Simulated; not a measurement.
Planning a run of the program on H5PbCI3N2 (Pmm2). The input:

```yaml
crystal:
  lattice:
    - [6.48843, 0.0, 0.0]
    - [0.0, 6.50298, 0.0]
    - [0.0, 0.0, 6.352372]
  atoms:
    - { symbol: H, position: [0.5, 0.6992878442, 0.2842002062] }
    - { symbol: H, position: [0.5, 0.3007121558, 0.2842002062] }
    - { symbol: H, position: [0.5, 0.5, 0.7097236431] }
    - { symbol: H, position: [0.5, 0.1932369281, 0.5389350096] }
    - { symbol: H, position: [0.5, 0.8067630719, 0.5389350096] }
    - { symbol: Pb, position: [0.0, 0.0, 0.9252919739] }
    - { symbol: C, position: [0.5, 0.5, 0.5366996347] }
    - { symbol: I, position: [0.0, 0.5, 0.9228127263] }
    - { symbol: I, position: [0.0, 0.0, 0.4224271856] }
    - { symbol: I, position: [0.5, 0.0, 0.9166716769] }
    - { symbol: "N", position: [0.5, 0.3213915331, 0.444308364] }
    - { symbol: "N", position: [0.5, 0.6786084669, 0.444308364] }
kpoints:
  mp_grid: { grid: [4, 4, 4] }
  band_path:
    path:
      - [0.0, 0.0, 0.0]
      - [0.5, 0.0, 0.0]
      - [0.5, 0.5, 0.0]
      - [0.0, 0.5, 0.0]
      - [0.0, 0.0, 0.5]
      - [0.5, 0.0, 0.5]
      - [0.5, 0.5, 0.5]
      - [0.0, 0.5, 0.5]
    npoints: 1
hamiltonian:
  xc: hse06
scf:
  occupations: { method: fixed }
  n_extra_bands: 8
output:
  eigenvalues: true
```

```sh
dft run input.yaml --threads 24 --pin off --max-ram 82944MiB --backend cuda --events-out ev --progress --plain --runs-dir out --devices 1 --max-vram 78GiB
```

How long will it take on 1 × NVIDIA GB200 (shared by 2 runs) with 24 threads of Arm Neoverse V2, shared host, and how much memory?

It took 15 s; on shared hardware allow 7.6 s to 30 s. Peak host memory was 2.2 GiB. The sizes that set the cost: 5265 plane waves a state, 27 irreducible k points and 14 SCF cycles.

Exact exchange couples every pair of k points and filled bands, so it costs far more than a semilocal run.

[Paths, hosts, dates, memory and timing lines, banners, echoed tables and standing remarks are left out of the program output.]

[Logs are printed without paths, hosts, clocks, repeated set-up lines and the standing remarks that a program may print on its own settings, such as how far it seeks lower states.]

[Runs of the session that timed out or met a known fault of the program may be left out.]

[Cells called generated may have been cut or substituted from an entry of the Crystallography Open Database or the Materials Project.]

[Hosts, paths, dates, database ids (printed as entryN), source tags and the programs' standing remarks are cut or masked in the printed files.]
